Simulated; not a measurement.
Records of electronic-structure calculations.

## Polarisability and absorbance of two-dimensional MgVOF2 (model structure)

The cell holds 5 atoms: 1 V, 1 Mg, 2 F and 1 O. Its edges and angles: a = 3.399 Å, b = 3.994 Å, c = 29.432 Å, α = 90.0°, β = 90.0°, γ = 90.0°. All Cl replaced by F in a single layer of MgVCl2O; then relaxed. Vacuum lies along c.

```
V Mg F O
1.0
     3.39924    0.00000    0.00000
     0.00000    3.99435    0.00000
     0.00000    0.00000   29.43245
V Mg F O
1 1 2 1
Direct
  0.49942 0.00000 0.36255
  0.99955 0.50000 0.30353
  0.49933 0.50000 0.36485
  0.49963 0.50000 0.27329
  0.99942 0.00000 0.33103
```

| Quantity | Value |
| --- | --- |
| method | DFT, PBE, plane-wave PAW, default files, scalar-relativistic, independent-particle optical response without local fields (and 2 further levels or steps) |
| program | unnamed code |
| settings of one run | response mesh 14×12×1, line width 0.1 eV, carrier damping 0.05 eV, cutoff 420 eV, Fermi-Dirac occupations, smearing width 0.1 eV, geometry relaxed, collinear spin, starting moments 2 0 0 0 0 μB |
| cost | 3 runs, 12 min in all on 4 threads of Intel Xeon 6975P-C (Granite Rapids), shared host (the runs of this entry) |
| notes | The run is spin-polarised, with a total moment of 3.00 μB a cell (absolute 3.10). Values taken over the cell’s volume include its vacuum. The program’s warnings: optics band completion and optics on partly filled bands. The Fermi-Dirac width of 0.1 eV acts as an electron temperature of 1200 K in the carriers’ term. The carriers’ damping of 0.05 eV is typed, not computed; it shapes the response at the lowest energies. The magnetic state comes from one start and need not be the lowest. |
| gap on the path | 0 eV |
| strongest absorbance peak | 7.05 eV |
| peak absorbance | 8.20 % |

At this level (PBE, independent particles) the MgVOF2 sheet is metallic or nearly so and absorbs 1.9 % of green light at normal incidence (E ∥ x). In the base run the highest peak of the absorbance, the carriers’ rise at the lowest energies apart, is 8.2 % of normally incident light, at 7.05 eV (E ∥ x, up to 20 eV).

[Logs are printed without paths, hosts, clocks, repeated set-up lines and the standing remarks that a program may print on its own settings, such as how far it seeks lower states.]

[Hosts, paths, dates, database ids (printed as entryN), source tags and the programs' standing remarks are cut or masked in the printed files.]
